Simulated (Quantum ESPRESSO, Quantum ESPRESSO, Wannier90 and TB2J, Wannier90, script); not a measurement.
**CrTe: a test of exchange couplings that could not be completed**

Aim: exchange couplings of CrTe from a Wannier model, and a test of them on the energies of other orders.

Method: PBE, plane waves, collinear spins, in Quantum ESPRESSO, Wannier90 and TB2J.

## Step 1: The structure

It takes space group P6_3/mmc (No. 194, hexagonal). Conventional cell: a = 3.981 Å, b = 3.981 Å, c = 6.211 Å, α = 90.00°, β = 90.00°, γ = 120.00°. Nearest to Cr lie 6 Te at 2.77 Å and 2 Cr at 3.11 Å. Nearest to Te lie 6 Cr at 2.77 Å. Farther neighbours and most contacts between anions are not listed.

The cell is taken from the Crystallography Open Database. 

## Step 2: The magnetic state

Isotropic couplings come from the two spin channels of a collinear state, so this run has no spin–orbit coupling. It also sets the energy scale for the windows.

Starting order: parallel moments.

File scf.in:

```
&control
  calculation = 'scf', prefix = 'w', outdir = './tmp', pseudo_dir = './pseudo'
/
&system
  ibrav = 0, nat = 4, ntyp = 2
  ecutwfc = 80
  occupations = 'smearing', smearing = 'fd', degauss = 0.003675
  nbnd = 41
  nspin = 2
  starting_magnetization(1) = 0.321
/
&electrons
  conv_thr = 1e-09, mixing_beta = 0.4, mixing_mode = 'plain', electron_maxstep = 100
/
CELL_PARAMETERS angstrom
 3.98100000 0.00000000 0.00000000
 -1.99050000 3.44764713 0.00000000
 0.00000000 0.00000000 6.21100000
ATOMIC_SPECIES
 Cr 1.0 Cr.upf
 Te 1.0 Te.upf
ATOMIC_POSITIONS crystal
 Cr 0.00000000 0.00000000 0.00000000
 Cr 0.00000000 0.00000000 0.50000000
 Te 0.33333333 0.66666667 0.25000000
 Te 0.66666667 0.33333333 0.75000000
K_POINTS automatic
 6 6 4 0 0 0
```

On the command line:

```console
$ OMP_NUM_THREADS=1 mpirun -n 4 pw.x -nk 4 -in scf.in > scf.out
```

The log of the run:

```text
[excerpt: banner, timings and solver notes left out]
Program PWSCF v.7.5 starts
     bravais-lattice index     =            0
     lattice parameter (alat)  =       7.5230  a.u.
     unit-cell volume          =     575.2718 (a.u.)^3
     number of atoms/cell      =            4
     number of atomic types    =            2
     number of electrons       =        60.00
     number of Kohn-Sham states=           41
     kinetic-energy cutoff     =      80.0000  Ry
     charge density cutoff     =     320.0000  Ry
     scf convergence threshold =      1.0E-09
     mixing beta               =       0.4000
     number of iterations used =            8  plain     mixing
     Exchange-correlation= PBE
                           (   1   4   3   4   0   0   0)
     celldm(1)=   7.523000  celldm(2)=   0.000000  celldm(3)=   0.000000
     celldm(4)=   0.000000  celldm(5)=   0.000000  celldm(6)=   0.000000
     crystal axes: (cart. coord. in units of alat)
               a(1) = (   1.000000   0.000000   0.000000 )
               a(2) = (  -0.500000   0.866025   0.000000 )
               a(3) = (   0.000000   0.000000   1.560161 )
     reciprocal axes: (cart. coord. in units 2 pi/alat)
               b(1) = (  1.000000  0.577350 -0.000000 )
               b(2) = (  0.000000  1.154701  0.000000 )
               b(3) = (  0.000000 -0.000000  0.640960 )
     PseudoPot. # 1 for Cr read from file:
     ./pseudo/Cr.upf
     Pseudo is Norm-conserving + core correction, Zval = 14.0
     Generated using ONCVPSP code by D. R. Hamann
     PseudoPot. # 2 for Te read from file:
     ./pseudo/Te.upf
     Pseudo is Norm-conserving + core correction, Zval = 16.0
     Generated using ONCVPSP code by D. R. Hamann
     atomic species   valence    mass     pseudopotential
     Cr               14.00     1.00000     Cr( 1.00)
     Te               16.00     1.00000     Te( 1.00)
     Starting magnetic structure
     atomic species   magnetization
     Cr              0.321
     Te              0.000
     24 Sym. Ops., with inversion, found (12 have fractional translation)
   Cartesian axes
     site n.     atom                  positions (alat units)
         1        Cr     tau(   1) = (   0.0000000   0.0000000   0.0000000  )
         2        Cr     tau(   2) = (   0.0000000   0.0000000   0.7800804  )
         3        Te     tau(   3) = (  -0.0000000   0.5773503   0.3900402  )
[... cut ...]
   -55.6223 -55.6166 -27.0855 -27.0205 -27.0205 -27.0139 -27.0139 -27.0075
   -23.9020 -23.8988 -23.8978 -23.8978 -23.8943 -23.8943 -23.8936 -23.8901
   -23.8867 -23.8867   1.8406   1.8406   7.7105   8.8410   8.8410   9.9119
     9.9119   9.9271  14.5320  14.9445  15.1766  15.1766  15.3743  15.3743
    16.2071  16.2071  16.4577  16.4577  17.6492  21.1523  21.4498  21.7858
    22.1663
          k = 0.3333 0.5774 0.1602 (  6936 PWs)   bands (ev):
   -55.6215 -55.6174 -27.0741 -27.0198 -27.0198 -27.0189 -27.0147 -27.0147
   -23.9004 -23.8981 -23.8977 -23.8977 -23.8948 -23.8948 -23.8942 -23.8917
   -23.8864 -23.8864   1.8496   1.8496   7.9475   8.4429   8.4429   9.4590
    10.4732  10.4732  14.7003  14.9625  14.9625  15.1958  15.5159  15.5159
    16.1045  16.1045  16.8219  16.8219  17.9566  19.9608  19.9608  20.9117
    21.8142
          k = 0.3333 0.5774-0.3205 (  6906 PWs)   bands (ev):
   -55.6194 -55.6194 -27.0466 -27.0466 -27.0187 -27.0187 -27.0158 -27.0158
   -23.8975 -23.8975 -23.8975 -23.8975 -23.8953 -23.8953 -23.8947 -23.8947
   -23.8861 -23.8861   1.8586   1.8586   8.1915   8.1915   8.6038   8.6038
    10.9067  10.9067  14.7763  14.7763  15.0829  15.0829  15.7037  15.7037
    15.9414  15.9414  17.5009  17.5009  18.5428  18.5428  19.4073  19.4073
    21.9264
     the Fermi energy is    13.6833 ev
!    total energy              =    -775.46514708 Ry
     estimated scf accuracy    <          5.3E-11 Ry
     smearing contrib. (-TS)   =      -0.00119747 Ry
     internal energy E=F+TS    =    -775.46394961 Ry
     The total energy is F=E-TS. E is the sum of the following terms:
     one-electron contribution =    -328.40048294 Ry
     hartree contribution      =     190.87835741 Ry
     xc contribution           =    -151.99953323 Ry
     ewald contribution        =    -485.94229085 Ry
     total magnetization       =     7.51 Bohr mag/cell
     absolute magnetization    =     7.96 Bohr mag/cell
     convergence has been achieved in  11 iterations
     XML data file, charge density, pseudopotentials, collected wavefunctions
     Called by init_run:
     Called by electrons:
     Called by c_bands:
     Called by *egterg:
     Called by h_psi:
                                        0.00s GPU  (     501 calls)
     General routines
     Parallel routines
=------------------------------------------------------------------------------=
   JOB DONE.
=------------------------------------------------------------------------------=
=------------------------------------------------------------------------------=
   JOB DONE.
=------------------------------------------------------------------------------=
```

Wall time 2.9 min (4 MPI ranks of Arm Neoverse N1, shared host).

Numbers from this step:

```
Fermi energy           : 13.68 eV
magnetization          : 7.51 μB
absolute magnetization : 7.96 μB
```

Spin moment in the sphere by atom:

```
atom  spin moment in the sphere (μB)
 Cr1                            3.50
 Cr2                            3.50
 Te3                           -0.08
 Te4                           -0.08
```

The run ends ferromagnetic, in the typed pattern.

## Step 3: Non-self-consistent run

This interface needs every point of a uniform mesh, without symmetry, and many empty states for the outer window.

File nscf.in:

```
&control
  calculation = 'nscf', prefix = 'w', outdir = './tmp', pseudo_dir = './pseudo', verbosity = 'low'
/
&system
  ibrav = 0, nat = 4, ntyp = 2
  ecutwfc = 80
  occupations = 'smearing', smearing = 'fd', degauss = 0.003675
  nbnd = 50
  nspin = 2
  starting_magnetization(1) = 0.321
  nosym = .true., noinv = .true.
/
&electrons
  conv_thr = 1e-09, mixing_beta = 0.4, mixing_mode = 'plain', electron_maxstep = 100, diago_full_acc = .true.
/
CELL_PARAMETERS angstrom
 3.98100000 0.00000000 0.00000000
 -1.99050000 3.44764713 0.00000000
 0.00000000 0.00000000 6.21100000
ATOMIC_SPECIES
 Cr 1.0 Cr.upf
 Te 1.0 Te.upf
ATOMIC_POSITIONS crystal
 Cr 0.00000000 0.00000000 0.00000000
 Cr 0.00000000 0.00000000 0.50000000
 Te 0.33333333 0.66666667 0.25000000
 Te 0.66666667 0.33333333 0.75000000
K_POINTS crystal
48
 0.0000000000 0.0000000000 0.0000000000 0.02083333
 0.0000000000 0.0000000000 0.3333333333 0.02083333
 0.0000000000 0.0000000000 0.6666666667 0.02083333
 ... (the rest of the uniform mesh)
```

On the command line:

```console
$ OMP_NUM_THREADS=1 mpirun -n 4 pw.x -nk 4 -in nscf.in > nscf.out
```

The log of the run:

```text
[excerpt: banner, timings and solver notes left out]
[banner, memory and clock lines left out]
     bravais-lattice index     =            0
     lattice parameter (alat)  =       7.5230  a.u.
     unit-cell volume          =     575.2718 (a.u.)^3
     number of atoms/cell      =            4
     number of atomic types    =            2
     number of electrons       =        60.00
     number of Kohn-Sham states=           50
     kinetic-energy cutoff     =      80.0000  Ry
     charge density cutoff     =     320.0000  Ry
[...]
-23.8866 -23.8864   1.5663   1.8465   8.0291   8.0804   9.2051   9.7694
    10.3883  10.9461  14.4500  14.5864  15.0687  15.3825  15.5490  15.6998
    15.9487  16.2143  16.7587  17.1561  18.4476  18.6867  19.9963  20.1723
    20.8881  21.4514  22.3561  22.7698  24.7448  26.4800  26.9830  27.0223
    27.9609  28.4509
     the Fermi energy is    13.7378 ev
     (compare with:    13.6833 eV, computed in scf)
     XML data file, pseudopotentials, collected wavefunctions
                                        0.00s GPU  (     880 calls)
                                        0.00s GPU  (     880 calls)
```

The job ended after 4.5 min (4 MPI ranks).

## Step 4: The interface to Wannier90, spin up

Overlaps and projections are written for Wannier90; the same call with spin_component = 'down' serves the other channel.

File pw2wan.in:

```
&inputpp
  outdir = './tmp', prefix = 'w', seedname = 'w_up'
  write_mmn = .true., write_amn = .true., spin_component = 'up'
/
```

On the command line:

```console
$ OMP_NUM_THREADS=1 mpirun -n 4 pw2wannier90.x -in pw2wan.in > pw2wannier90_up.out
```

The log of the run:

```text
[excerpt: banner, timings and solver notes left out]
[banner, memory and clock lines left out]
     Reading nscf_save data
     ./tmp/w.save/
     IMPORTANT: XC functional enforced from input :
     Exchange-correlation= PBE
                           (   1   4   3   4   0   0   0)
     Any further DFT definition will be discarded
     Please, verify this is what you really want
     Reading collected, re-writing distributed wavefunctions
      Spin CASE ( up )
  Wannier mode is: standalone
  -----------------
  *** Reading nnkp
  -----------------
[...]
[... cut ...]
    0.500005    0.288672    1.170121  1  2  1    1.000000
    0.500005    0.288672    1.170121  1  3  1    1.000000
  Reading data about k-point neighbours
  All neighbours are found
  Opening pp-files
  *** Compute  A projections
  Number of local k points =       96
  AMN calculated
  ---------------
  *** Compute  M
  ---------------
  Number of local k points =       96
  MMN calculated
  *** Orbital terms are not computed
  *** SHC terms are not computed
  ----------------
  *** Write bands
  ----------------
  *** Plot info is not printed
  *** Parity info is not printed
  ------------
  *** Stop pp
  ------------
     Internal routines:
     Internal routines:
```

It took 36 s on 4 MPI ranks; 2.4 min of CPU time.

## Step 5: Another try

This run tests a mistake that is easy to make.

File w_up.win:

```
num_wann = 19
num_bands = 32
exclude_bands = 1-18
dis_win_max = 23.35
dis_froz_max = 16.68
dis_num_iter = 200
dis_conv_tol = 1e-7
dis_mix_ratio = 0.8
num_iter = 100
conv_tol = 1e-6
conv_window = 4
num_print_cycles = 50
guiding_centres = true
write_hr = true
write_xyz = true
begin projections
f=0.000000,0.000000,0.000000:s;d
f=0.000000,0.000000,0.500000:s;d
f=0.333333,0.666667,0.250000:s;p
f=0.666667,0.333333,0.750000:s;p
end projections
begin unit_cell_cart
ang
 3.98100000 0.00000000 0.00000000
 -1.99050000 3.44764713 0.00000000
 0.00000000 0.00000000 6.21100000
end unit_cell_cart
begin atoms_frac
Cr 0.00000000 0.00000000 0.00000000
Cr 0.00000000 0.00000000 0.50000000
Te 0.33333333 0.66666667 0.25000000
Te 0.66666667 0.33333333 0.75000000
end atoms_frac
mp_grid = 4 4 3
begin kpoints
 0.0000000000 0.0000000000 0.0000000000
 0.0000000000 0.0000000000 0.3333333333
 0.0000000000 0.0000000000 0.6666666667
 ... (the rest of the uniform mesh)
end kpoints
```

On the command line:

```console
$ OMP_NUM_THREADS=1 wannier90.x w_up > wannier90_bad.out
```

The log of the run:

```text
[excerpt: banners, tables of k-points and intermediate centres left out]
                                    SYSTEM
                                    ------
                              Lattice Vectors (Ang)
                    a_1     3.981000   0.000000   0.000000
                    a_2    -1.990500   3.447647   0.000000
                    a_3     0.000000   0.000000   6.211000
                   Unit Cell Volume:      85.24649  (Ang^3)
                        Reciprocal-Space Vectors (Ang^-1)
                    b_1     1.578293   0.911228  -0.000000
[...]
+----------------------------------------------------------------------------+
 |                           b_k Directions (Ang^-1)                          |
 |                           -----------------------                          |
 |            No.           x           y           z                         |
 |            ---        --------------------------------                     |
 +----------------------------------------------------------------------------+
 Starting a new Wannier90 calculation ...
 Reading overlaps from w_up.mmn
 Reading projections from w_up.amn
 Exiting.......
 w_up.amn has too many projections to be used without selecting a subset
 (rank: 0)
```

The run ended with an error.

The program's message: “w_up.amn has too many projections to be used without selecting a subset”

The fault put into the input: num_wann against the projections.

The number of functions must equal the number of projections that were written, unless a subset of them is selected.

## Step 6: Subspace and localisation, spin up

Wannier90 first disentangles the subspace, then fixes the gauge.

Changes to w_up.win since step 5:

```diff
@@ -1,2 +1,2 @@
-num_wann = 19
+num_wann = 20
 num_bands = 32
```

On the command line:

```console
$ OMP_NUM_THREADS=1 mpirun -n 4 wannier90.x w_up > wannier90_up.out
```

The log of the run:

```text
[excerpt: banners, tables of k-points and intermediate centres left out]
                                    SYSTEM
                                    ------
                              Lattice Vectors (Ang)
                    a_1     3.981000   0.000000   0.000000
                    a_2    -1.990500   3.447647   0.000000
                    a_3     0.000000   0.000000   6.211000
                   Unit Cell Volume:      85.24649  (Ang^3)
                        Reciprocal-Space Vectors (Ang^-1)
                    b_1     1.578293   0.911228  -0.000000
[...]
 All done: wannier90 exiting
```

This step gave:

```yaml
gauge_invariant_spread: 28.53 Å²
diagonal_spread: 2.619 Å²
off_diagonal_spread: 34.50 Å²
total_spread: 65.65 Å²
```

Interpolated by postw90 (geninterp) along a path through the zone, the model misses the run's bands near the Fermi energy by 114 meV r.m.s. (644 meV at most).

## Step 7: Subspace and localisation, spin down

w_dn.win is the same file as w_up.win; the overlaps are those of the other spin channel.

On the command line:

```console
$ OMP_NUM_THREADS=1 mpirun -n 4 wannier90.x w_dn > wannier90_dn.out
```

The log of the run:

```text
[excerpt: banners, tables of k-points and intermediate centres left out]
                                    SYSTEM
                                    ------
                              Lattice Vectors (Ang)
                    a_1     3.981000   0.000000   0.000000
                    a_2    -1.990500   3.447647   0.000000
                    a_3     0.000000   0.000000   6.211000
                   Unit Cell Volume:      85.24649  (Ang^3)
                        Reciprocal-Space Vectors (Ang^-1)
                    b_1     1.578293   0.911228  -0.000000
[...]
 All done: wannier90 exiting
```

Numbers from this step:

```yaml
gauge_invariant_spread: 30.40 Å²
diagonal_spread: 0.3179 Å²
off_diagonal_spread: 9.721 Å²
total_spread: 40.43 Å²
```

Interpolated by postw90 (geninterp) along a path through the zone, the model misses the run's bands near the Fermi energy by 45 meV r.m.s. (269 meV at most).

(Part 1 of 2 ends here.)

[Logs and program files are shortened in this print: banners, set-up blocks, solver, clock and traceback lines can be left out without a mark of their own.]

[Logs are printed without paths, hosts, clocks, repeated set-up lines and the standing remarks that a program may print on its own settings, such as how far it seeks lower states.]

[Hosts, paths, dates, database ids (printed as entryN), source tags and the programs' standing remarks are cut or masked in the printed files.]

[Where a cell is said to come from a database of computed structures, the database is the Materials Project.]

[Lattice constants of own cells that a recipe calls measured were typed without a cited source.]
